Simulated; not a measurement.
# 1T-PtSe2 monolayer in a perpendicular field

What dipole does a perpendicular field induce in the 1T-PtSe2 monolayer, and does the gap follow? A positive field points along +c.

Method: plane-wave DFT, PBE-D3(BJ), built-in PAW, in the first sound run; inputs show where later runs differ.

**Measured values to reproduce.**

For PtSe2, 1T monolayer (MBE-grown first layer on HOPG, 77 K), “Precise Layer-Dependent Electronic Structure of MBE-Grown PtSe2” (2021, arxiv:2105.03334) gives, by scanning tunnelling spectroscopy: band gap (quasiparticle gap of the first layer from STS) 2 ± 0.1 eV [Monolayer on HOPG; substrate screening reduces the gap relative to a freestanding layer].

### 1. Starting point

The cell holds 3 atoms: 2 Se and 1 Pt. Cell: a = 3.750 Å, b = 3.750 Å, c = 20.268 Å, α = 90.0°, β = 90.0°, γ = 120.0°. Vacuum lies along c.

### 2. Relaxing the slab

The starting cell is a guess, so the in-plane lattice and the atoms are relaxed first, with the slab cut off from its images along the normal. The program lengthens the vector along the normal by itself, so c and the volume that it reports differ from the typed ones.

The input, input.yaml:

```yaml
crystal:
  lattice:
    - [3.75, 0.0, 0.0]
    - [-1.875, 3.2475952642, 0.0]
    - [0.0, 0.0, 20.2677177955]
  atoms:
    - { symbol: Se, position: [0.6666666667, 0.3333333333, 0.4440559164] }
    - { symbol: Pt, position: [0.0, 0.0, 0.5] }
    - { symbol: Se, position: [0.3333333333, 0.6666666667, 0.5559440836] }
  periodic: [true, true, false]
kpoints:
  mp_grid: { grid: [12, 12, 1] }
hamiltonian:
  xc: pbe
  dispersion: d3bj
scf:
  occupations: { method: fermi_dirac, width: 0.05 }
  convergence: { dr2_threshold: 1.0e-09 }
relax:
  f_tol: 0.004
  max_steps: 90
  cell: {}
output:
  write_potential: true
  write_density: true
  volumetric_format: npy
```

Run with:

```bash
> dft run input.yaml --threads 4 --pin off --max-ram 6144MiB --backend cpu --events-out ev --progress --plain --runs-dir out
```

Numbers of over 12 decimals in the logs are rounded to 6 here.

Log:

```text
Warning: crystal.periodic: the lattice vector that does not repeat stood 0.000° off the slab's normal, 20.268 Å along it as the deck builds it. The run solves the slab on a vector along the normal, 28.335 Å long, with every atom where it was (on the deck's vector they left 18.00 Å outside them, and the widest stretch free of ions among them is 1.13 Å). A fractional position that the run reports is one of the run's ce [...]
Warning: relax.cell: scf.convergence.dr2_threshold = 1e-9 eV is looser than the 1.99339654226e-10 eV advised for a relaxation that steers and ends on the stress (1e-10 eV for each atom of the cell: 3, times the square of relax.cell.stress_2d_tol = 0.05 N/m over 12.3 Å (the atoms' height at the walk's start and 5 Å past either face), 4.076e-2 GPa, over a crystal's default 0.05). What an SCF threshold leaves in a stress goes as its square root, and in the free energy as the threshold itself, and one threshold admits the most on a small cell: [figures from the program's tests cut] Set scf.convergence.dr2_threshold to 1.99339654226e-10 eV or tighter. [rest of the remark cut]
crystal.periodic: the lattice vector that does not repeat stood 0.000° off the slab's normal, 20.268 Å along it as the deck builds it. The run solves the slab on a vector along the normal, 28.335 Å long, with every atom where it was (on the deck's vector they left 18.00 Å outside them, and the widest stretch free of ions among them is 1.13 Å). A fractional position that the run reports is one of the run's cell, which [...]
Engine: dft, aarch64-unknown-linux-gnu
Pseudopotentials: kind: paw
Pseudopotential: Se, paw, valence charge 16, recommended cutoff 420 eV (normal), Se.paw
Pseudopotential: Pt, paw, valence charge 18, recommended cutoff 420 eV (normal), Pt.paw
Functional definition: PBE
  parameter kappa = 0.804
  parameter beta = 0.066725
  exchange = pbe_x(kappa = kappa, mu = beta*pi^2/3)
  correlation = pbe_c(beta = beta)
Crystal: 3 atoms, lattice volume = 345.083 Å³
Basis set: ecut = 420 eV, 6791 PW (Γ), exchange–correlation on 54×54×384 points (8 copies of the dense FFT grid, shifted against one another)
Bands: 30, of which v1, the nominal top of the filled ones, is band 25 counted from 1 (24 counted from 0)
Symmetry: 12 space group operations
Space group: P-3m1 (ITA 164), of the structure as read, at distance tolerance 7.0e-5 Å
k-points: 19 of 144
Non-local potential: Se, projectors of the file, l = 0: 2, l = 1: 2, l = 2: 3, l = 3: 1
Non-local potential: Pt, projectors of the file, l = 0: 3, l = 1: 2, l = 2: 2, l = 3: 1
PAW form: soft (Blöchl's): semilocal exchange-correlation on the pseudo side does not see the compensation charge
PAW one-centre angular grid: Se, 590 points (default); XC on 64 Gauss nodes
PAW one-centre angular grid: Pt, 590 points (default); XC on 64 Gauss nodes
Initial density: superposition of atomic densities (neutral atoms: chi_scale 0, normalization atom), corrected by the library's trained network
Initial wavefunctions: pseudopotential atomic-orbital guess
Functional: x = pbe(κ = 0.804, μ = 0.219515), c = pbe(β = 0.066725)
SCF iter   1: F=—  HF=-23462.901468 eV  |F-HF|=—  |Δ(HF+E_count)|=         —  Δρ=1.56e-3  dr2=8.85e-3  ethr=1.77e-3  ⟨swp⟩=13.1  Hψ=3654  notcnv=0
preconditioner: auto → Resta (q_TF=auto, 1.977 Å⁻¹)  ε∞=1.9  [insulator: Δε(μ)=1.152 eV  Ē_g=9.913 eV  σ=0.050 eV  W_gap=1.00  n_scr=34 (ndim 8)  ℏωp=9.4 eV  f_vac=0.793  D(μ)=0.00/eV (n_scr^D=0)  ε∞_Penn≈1.9  vacuum switching on, ρ_ref=7.1e-3 e/Å³]
SCF iter   2: F=—  HF=-23462.892950 eV  |F-HF|=—  |Δ(HF+E_count)|=   8.52e-3  Δρ=6.50e-4  dr2=1.12e-3  ethr=1.77e-5  ⟨swp⟩=3.7  Hψ=1594  notcnv=0  defer=6
SCF iter   3: F=—  HF=-23462.892989 eV  |F-HF|=—  |Δ(HF+E_count)|=   3.93e-5  Δρ=1.94e-4  dr2=1.41e-4  ethr=2.25e-6  ⟨swp⟩=3.1  Hψ=1047  notcnv=0  defer=6
SCF iter   4: F=—  HF=-23462.893017 eV  |F-HF|=—  |Δ(HF+E_count)|=   2.85e-5  Δρ=1.55e-4  dr2=1.41e-4  ethr=2.82e-7  ⟨swp⟩=3.0  Hψ=1234  notcnv=0  defer=6
SCF iter   5: F=—  HF=-23462.893005 eV  |F-HF|=—  |Δ(HF+E_count)|=   1.26e-5  Δρ=5.99e-5  dr2=1.92e-5  ethr=2.81e-7  ⟨swp⟩=2.1  Hψ=804  notcnv=0  defer=6
SCF iter   6: F=—  HF=-23462.892997 eV  |F-HF|=—  |Δ(HF+E_count)|=   7.78e-6  Δρ=2.58e-5  dr2=4.07e-6  ethr=3.83e-8  ⟨swp⟩=2.0  Hψ=802  notcnv=0  defer=6
SCF iter   7: F=—  HF=-23462.893114 eV  |F-HF|=—  |Δ(HF+E_count)|=   1.17e-4  Δρ=3.85e-6  dr2=9.30e-8  ethr=8.14e-9  ⟨swp⟩=2.8  Hψ=825  notcnv=0  defer=6
SCF iter   8: F=—  HF=-23462.893114 eV  |F-HF|=—  |Δ(HF+E_count)|=   4.78e-8  Δρ=1.50e-6  dr2=1.32e-8  ethr=1.86e-10  ⟨swp⟩=3.1  Hψ=1059  notcnv=0  defer=6
SCF iter   9: F=-23462.893114 eV  HF=-23462.893114 eV  |F-HF|=5.09e-11  |Δ(HF+E_count)|=   1.19e-9  Δρ=1.59e-7  dr2=1.41e-10  ethr=2.00e-12  ⟨swp⟩=11.5  Hψ=4892  notcnv=0
SCF 1 converged in 9 iterations: F = -23462.893114 eV  dr2 = 1.41e-10
  greatest PAW one-centre occupation: 1.000 electrons in one spin orbital (limit 2), on the Pt atom at site 1 (counted from 0), in its partial waves of l = 0
relax step   1: F+E_penalty+E_count = -23462.89311424 eV  Δ(F+E_penalty+E_count) = +0.000e0 eV  max|allowed force component| = 2.134e0 eV/Å  Δτ_max = 0.0000 Å  P = +5.448 N/m  Ω = 345.083 Å³  fix = [c, alpha, beta]  reactions: c +0.000 N/m  (9 SCF iters, accepted)
Crystal: 3 atoms, lattice volume = 346.173 Å³
Basis set: ecut = 420 eV, 6803 PW (Γ), exchange–correlation on 54×54×384 points (8 copies of the dense FFT grid, shifted against one another)
Initial density: handed on by an earlier stage of this run
Initial wavefunctions: those handed on with the density
iter 1 solved again at ethr=1.21e-4 eV; its pass at ethr=3.10e-3 eV (dr2=6.05e-2 eV) is discarded
SCF iter   1: F=—  HF=-23463.232592 eV  |F-HF|=—  |Δ(HF+E_count)|=         —  Δρ=5.60e-3  dr2=6.16e-2  ethr=1.21e-4  ⟨swp⟩=2.5  Hψ=3649  notcnv=0
preconditioner: auto → Resta (q_TF=auto, 1.976 Å⁻¹)  ε∞=2.0  [insulator: Δε(μ)=1.347 eV  Ē_g=9.232 eV  σ=0.050 eV  W_gap=1.00  n_scr=34 (ndim 8)  ℏωp=9.4 eV  f_vac=0.778  D(μ)=0.00/eV (n_scr^D=0)  ε∞_Penn≈2.0  vacuum switching on, ρ_ref=6.2e-3 e/Å³]
SCF iter   2: F=—  HF=-23463.224788 eV  |F-HF|=—  |Δ(HF+E_count)|=   7.80e-3  Δρ=3.07e-3  dr2=2.16e-2  ethr=1.21e-4  ⟨swp⟩=3.6  Hψ=1187  notcnv=0
SCF iter   3: F=—  HF=-23463.225461 eV  |F-HF|=—  |Δ(HF+E_count)|=   6.73e-4  Δρ=1.81e-3  dr2=1.54e-2  ethr=4.32e-5  ⟨swp⟩=2.8  Hψ=963  notcnv=0
SCF iter   4: F=—  HF=-23463.223487 eV  |F-HF|=—  |Δ(HF+E_count)|=   1.97e-3  Δρ=3.74e-4  dr2=4.06e-4  ethr=3.09e-5  ⟨swp⟩=2.8  Hψ=986  notcnv=0  defer=4
[...]
Crystal: 3 atoms, lattice volume = 340.480 Å³
Basis set: ecut = 420 eV, 6683 PW (Γ), exchange–correlation on 54×54×384 points (8 copies of the dense FFT grid, shifted against one another)
iter 1 solved again at ethr=6.90e-6 eV; its pass at ethr=3.10e-3 eV (dr2=3.45e-3 eV) is discarded
SCF iter   1: F=—  HF=-23463.245126 eV  |F-HF|=—  |Δ(HF+E_count)|=         —  Δρ=7.79e-4  dr2=2.98e-3  ethr=6.90e-6  ⟨swp⟩=3.3  Hψ=3570  notcnv=0
preconditioner: auto → Resta (q_TF=auto, 1.982 Å⁻¹)  ε∞=2.0  [insulator: Δε(μ)=1.398 eV  Ē_g=9.322 eV  σ=0.050 eV  W_gap=1.00  n_scr=34 (ndim 8)  ℏωp=9.4 eV  f_vac=0.780  D(μ)=0.00/eV (n_scr^D=0)  ε∞_Penn≈2.0  vacuum switching on, ρ_ref=6.3e-3 e/Å³]
SCF iter   2: F=—  HF=-23463.245007 eV  |F-HF|=—  |Δ(HF+E_count)|=   1.20e-4  Δρ=6.13e-4  dr2=2.21e-3  ethr=5.97e-6  ⟨swp⟩=3.1  Hψ=975  notcnv=0
SCF iter   3: F=—  HF=-23463.244662 eV  |F-HF|=—  |Δ(HF+E_count)|=   3.45e-4  Δρ=2.15e-4  dr2=1.09e-4  ethr=4.42e-6  ⟨swp⟩=3.0  Hψ=875  notcnv=0
SCF iter   4: F=—  HF=-23463.244662 eV  |F-HF|=—  |Δ(HF+E_count)|=   2.02e-7  Δρ=7.48e-5  dr2=2.95e-5  ethr=2.18e-7  ⟨swp⟩=3.6  Hψ=1079  notcnv=0
SCF iter   5: F=—  HF=-23463.244678 eV  |F-HF|=—  |Δ(HF+E_count)|=   1.56e-5  Δρ=1.12e-5  dr2=3.72e-7  ethr=5.90e-8  ⟨swp⟩=3.1  Hψ=934  notcnv=0
SCF iter   6: F=—  HF=-23463.244796 eV  |F-HF|=—  |Δ(HF+E_count)|=   1.19e-4  Δρ=2.23e-6  dr2=1.94e-8  ethr=7.43e-10  ⟨swp⟩=3.8  Hψ=1395  notcnv=0
SCF iter   7: F=-23463.244796 eV  HF=-23463.244796 eV  |F-HF|=5.98e-9  |Δ(HF+E_count)|=   2.84e-8  Δρ=6.25e-7  dr2=9.65e-10  ethr=2.00e-12  ⟨swp⟩=10.5  Hψ=4897  notcnv=0
SCF 3 converged in 7 iterations: F = -23463.244796 eV  dr2 = 9.65e-10
relax step   3: F+E_penalty+E_count = -23463.24479629 eV  Δ(F+E_penalty+E_count) = -2.117e-2 eV  max|allowed force component| = 5.885e-2 eV/Å  Δτ_max = 0.0090 Å  P = -0.611 N/m  Ω = 340.480 Å³  energy of the carried Pulay correction = +1.855e-4 eV  fix = [c, alpha, beta]  reactions: c -0.000 N/m  (7 SCF iters, accepted)
[...]
relax step   4: F+E_penalty+E_count = -23463.24685202 eV  Δ(F+E_penalty+E_count) = -2.056e-3 eV  max|allowed force component| = 1.239e-2 eV/Å  Δτ_max = 0.0038 Å  P = +0.028 N/m  Ω = 337.231 Å³  energy of the carried Pulay correction = +3.180e-4 eV  fix = [c, alpha, beta]  reactions: c +0.000 N/m  (7 SCF iters, accepted)
[...]
relax step   5: F+E_penalty+E_count = -23463.24686706 eV  Δ(F+E_penalty+E_count) = -1.505e-5 eV  max|allowed force component| = 3.946e-4 eV/Å  Δτ_max = 0.0011 Å  P = +0.000 N/m  Ω = 337.192 Å³  energy of the carried Pulay correction = +3.196e-4 eV  fix = [c, alpha, beta]  reactions: c +0.000 N/m  (5 SCF iters, accepted)
Basis set: ecut = 420 eV, 6623 PW (Γ), exchange–correlation on 50×50×384 points (8 copies of the dense FFT grid, shifted against one another)
Initial wavefunctions: pseudopotential atomic-orbital guess (no wavefunctions were taken with the density)
iter 1 solved again at ethr=6.81e-7 eV; its pass at ethr=3.10e-3 eV (dr2=3.40e-4 eV) is discarded
SCF iter   1: F=—  HF=-23463.246449 eV  |F-HF|=—  |Δ(HF+E_count)|=         —  Δρ=1.81e-5  dr2=1.79e-7  ethr=6.81e-7  ⟨swp⟩=6.2  Hψ=5678  notcnv=0
eigensolver tolerance schedule: the retry pair's looser diagonalisation over-reported the residual by 1905.76 of it (diagonalisation noise at 0.72 of the residual, at the tolerance the schedule requests for it); recorded, not acted on — ethr = c·dr2/N_el stays at c = 1.0e-1
SCF iter   2: F=—  HF=-23463.246573 eV  |F-HF|=—  |Δ(HF+E_count)|=   1.25e-4  Δρ=9.23e-6  dr2=6.47e-8  ethr=3.57e-10  ⟨swp⟩=4.8  Hψ=1807  notcnv=0
SCF iter   3: F=—  HF=-23463.246573 eV  |F-HF|=—  |Δ(HF+E_count)|=   4.60e-8  Δρ=5.08e-6  dr2=1.29e-7  ethr=1.29e-10  ⟨swp⟩=3.0  Hψ=1198  notcnv=0
SCF iter   4: F=—  HF=-23463.246573 eV  |F-HF|=—  |Δ(HF+E_count)|=   2.06e-8  Δρ=1.21e-6  dr2=1.07e-9  ethr=1.29e-10  ⟨swp⟩=3.3  Hψ=1064  notcnv=0
SCF iter   5: F=-23463.246573 eV  HF=-23463.246573 eV  |F-HF|=1.16e-10  |Δ(HF+E_count)|=  8.59e-10  Δρ=2.52e-7  dr2=4.95e-11  ethr=2.00e-12  ⟨swp⟩=16.3  Hψ=4596  notcnv=0
SCF 6 converged in 5 iterations: F = -23463.246573 eV  dr2 = 4.95e-11
relax step   6: F+E_penalty+E_count = -23463.24657346 eV  Δ(F+E_penalty+E_count) = +2.936e-4 eV  max|allowed force component| = 4.883e-4 eV/Å  Δτ_max = 0.0000 Å  P = -0.001 N/m  Ω = 337.192 Å³  fix = [c, alpha, beta]  reactions: c -0.000 N/m  stress off target by 9.56e-4 N/m on what of the cell is left free  SCF on the basis re-selected at this cell (its energy is not comparable with the rows above)  (5 SCF iters)
basis re-selected at this cell: Δ(F+E_penalty+E_count) = +2.936e-4 eV, ΔP = -0.001 N/m vs the last step (what re-selecting the basis moved, of the pressure what is left beyond the Pulay correction that the steps carried, after the strain that the cell walked since its last selection, with what the two solves' SCF thresholds leave and, on support functions, any second-order correction that the steps lacked; it is no measure of the basis error at this ecutwfc). The dense FFT grid was sized anew with the basis: this SCF ran on 25×25×192 points, the steps before it on 27×27×192, so part of this shift can come from that change (see relax.cell in the input reference). [rest of the remark cut]
SCF converged after 5 iterations
Free energy (F): -23463.246573 eV
Harris-Foulkes:  -23463.246573 eV  (|F-HF|=1.16e-10)
Internal energy: -23463.246573 eV  (E = F + TS)
E sigma→0 (E₀):  -23463.246573 eV
Entropy (-TS):   -0.000000 eV (-0.000 meV/atom)
Fermi energy:    -4.942549 eV
--- Per-component energies (eV) ---
  E_band       = -1846.872863
  E_kinetic    = 873.335103
  E_local      = -115958.204881  (includes V_loc(G=0)·N_el)
  E_nonlocal   = -990.958545
  E_hartree    = 57290.276159
  E_xc         = -469.805648
  E_vxc        = -498.646483  (∫ρ·V_xc dr)
  E_paw        = -13277.691804  (= ΣΔE_a)
  E_vpaw       = 147.050582  (= ΣTr[D̂ρ^β])
  E_aug_tail   = -0.000980  (compensation charges beyond the density's cutoff)
  E_ewald      = 49070.699710
  E_disp       = -0.895686  (pairwise vdW)
  E_smearing   = -0.000000  (= −TS)
  E_closure    = -0.000000  (closes the sum)
  Σ components = -23463.246573   (vs F -23463.246573, Δ=0.00e0)
--- Forces (eV/Å), atoms counted from 1 ---
  atom   1  Se    -0.00000000     0.00000000    -0.00048832
  atom   2  Pt     0.00000000     0.00000000     0.00000000
  atom   3  Se    -0.00000000    -0.00000000     0.00048832
  max |Σ_I F_I| component: 5.78e-18 eV/Å
--- 2D stress c σ (N/m, compression-positive) ---
       -0.000956       0.000000      -0.000000
        0.000000      -0.000956       0.000000
       -0.000000       0.000000      -0.000000
  P = ½ c Tr σ = -0.0010 N/m
--- Band table (eV; the first three rows and the last of 19) ---
  k-point 0: bands = [... 21 lower, -6.9565, -6.3273, -5.6539, -5.6539, -2.6891, -2.6891, -1.1465, -0.4424, ... 1 higher]
  k-point 1: bands = [... 21 lower, -7.1960, -6.1961, -5.7143, -5.6498, -3.1889, -2.8032, -0.8887, -0.3196, ... 1 higher]
  k-point 2: bands = [... 21 lower, -7.6438, -5.9417, -5.8569, -5.7204, -4.0186, -3.0098, -0.3463, -0.0348, ... 1 higher]
  k-point 18: bands = [... 21 lower, -8.1863, -7.9623, -6.6349, -6.6349, -3.8769, -3.8769, 0.3938, 2.4578, ... 1 higher]
  the weakly bound empty levels are not read free of the cell's end (no_gap_told)
--- Relaxed structure (5 steps of the walk, 5 accepted, 1 SCFs on fresh bases) ---
  F+E_penalty+E_count = -23463.24657346 eV   max|allowed force component| = 4.883e-4 eV/Å   (the final SCF, on the basis selected at the relaxed cell)
  cell:  # Å, volume = 337.1916 Å³
    - [3.706877, 0, 0]
    - [-1.853438, 3.210249, 0]
    - [0, 0, 28.335436]
  atoms:
    - { symbol: Se, position: [0.666667, 0.333333, 0.310892] }
    - { symbol: Pt, position: [0, 0, 0.357639] }
    - { symbol: Se, position: [0.333333, 0.666667, 0.404386] }
```

Wall time 73 s (4 threads of Arm Neoverse N1, shared host); peak memory 0.72 GiB; 2.5 min of CPU time.

Relaxation path:

```csv
step,energy less that of the first step (eV),largest force component (eV/Å),volume (Å³)
1,0.0000,2.1337,345.08
2,-0.3305,0.3460,346.17
3,-0.3517,0.0589,340.48
4,-0.3537,0.0124,337.23
5,-0.3538,0.0004,337.19
6*,-0.3535,0.0005,337.19
```

Relaxation steps marked * repeat the geometry before them on a plane-wave basis chosen anew for their cell, so energy and pressure can jump there.

Forces are held to the 12 operations that the run works with; a distortion that breaks them can't arise in this run.

```
cell as run  before  after  change
      a (Å)   3.750  3.707  -1.1 %
      b (Å)   3.750  3.707  -1.1 %
```

The atoms that moved most (Å, along periodic axes as changes of fractional coordinates times the final cell, across vacuum about the mean position):

| atom | dx | dy | dz | length |
| --- | --- | --- | --- | --- |
| Se3 | 0.000 | 0.000 | 0.191 | 0.191 |
| Se1 | 0.000 | 0.000 | -0.191 | 0.191 |

The relaxed structure:

```xyz
3
Lattice="3.7069 0.0000 0.0000 -1.8534 3.2102 0.0000 0.0000 0.0000 28.3354" Properties=species:S:1:pos:R:3
Se    1.8534    1.0701    8.8093
Pt    0.0000    0.0000   10.1339
Se    0.0000    2.1402   11.4585
```

The lattice constant a goes from 3.750 to 3.707 Å.

(Part 1 of 4 ends here.)

[Logs are printed without paths, hosts, clocks, repeated set-up lines and the standing remarks that a program may print on its own settings, such as how far it seeks lower states.]

[Hosts, paths, dates, database ids (printed as entryN), source tags and the programs' standing remarks are cut or masked in the printed files.]

[Maps of the electrostatic potential energy from the program leave out the sawtooth potential of an applied field or a dipole correction, so their vacuum need not be flat; planar profiles and work functions include it.]
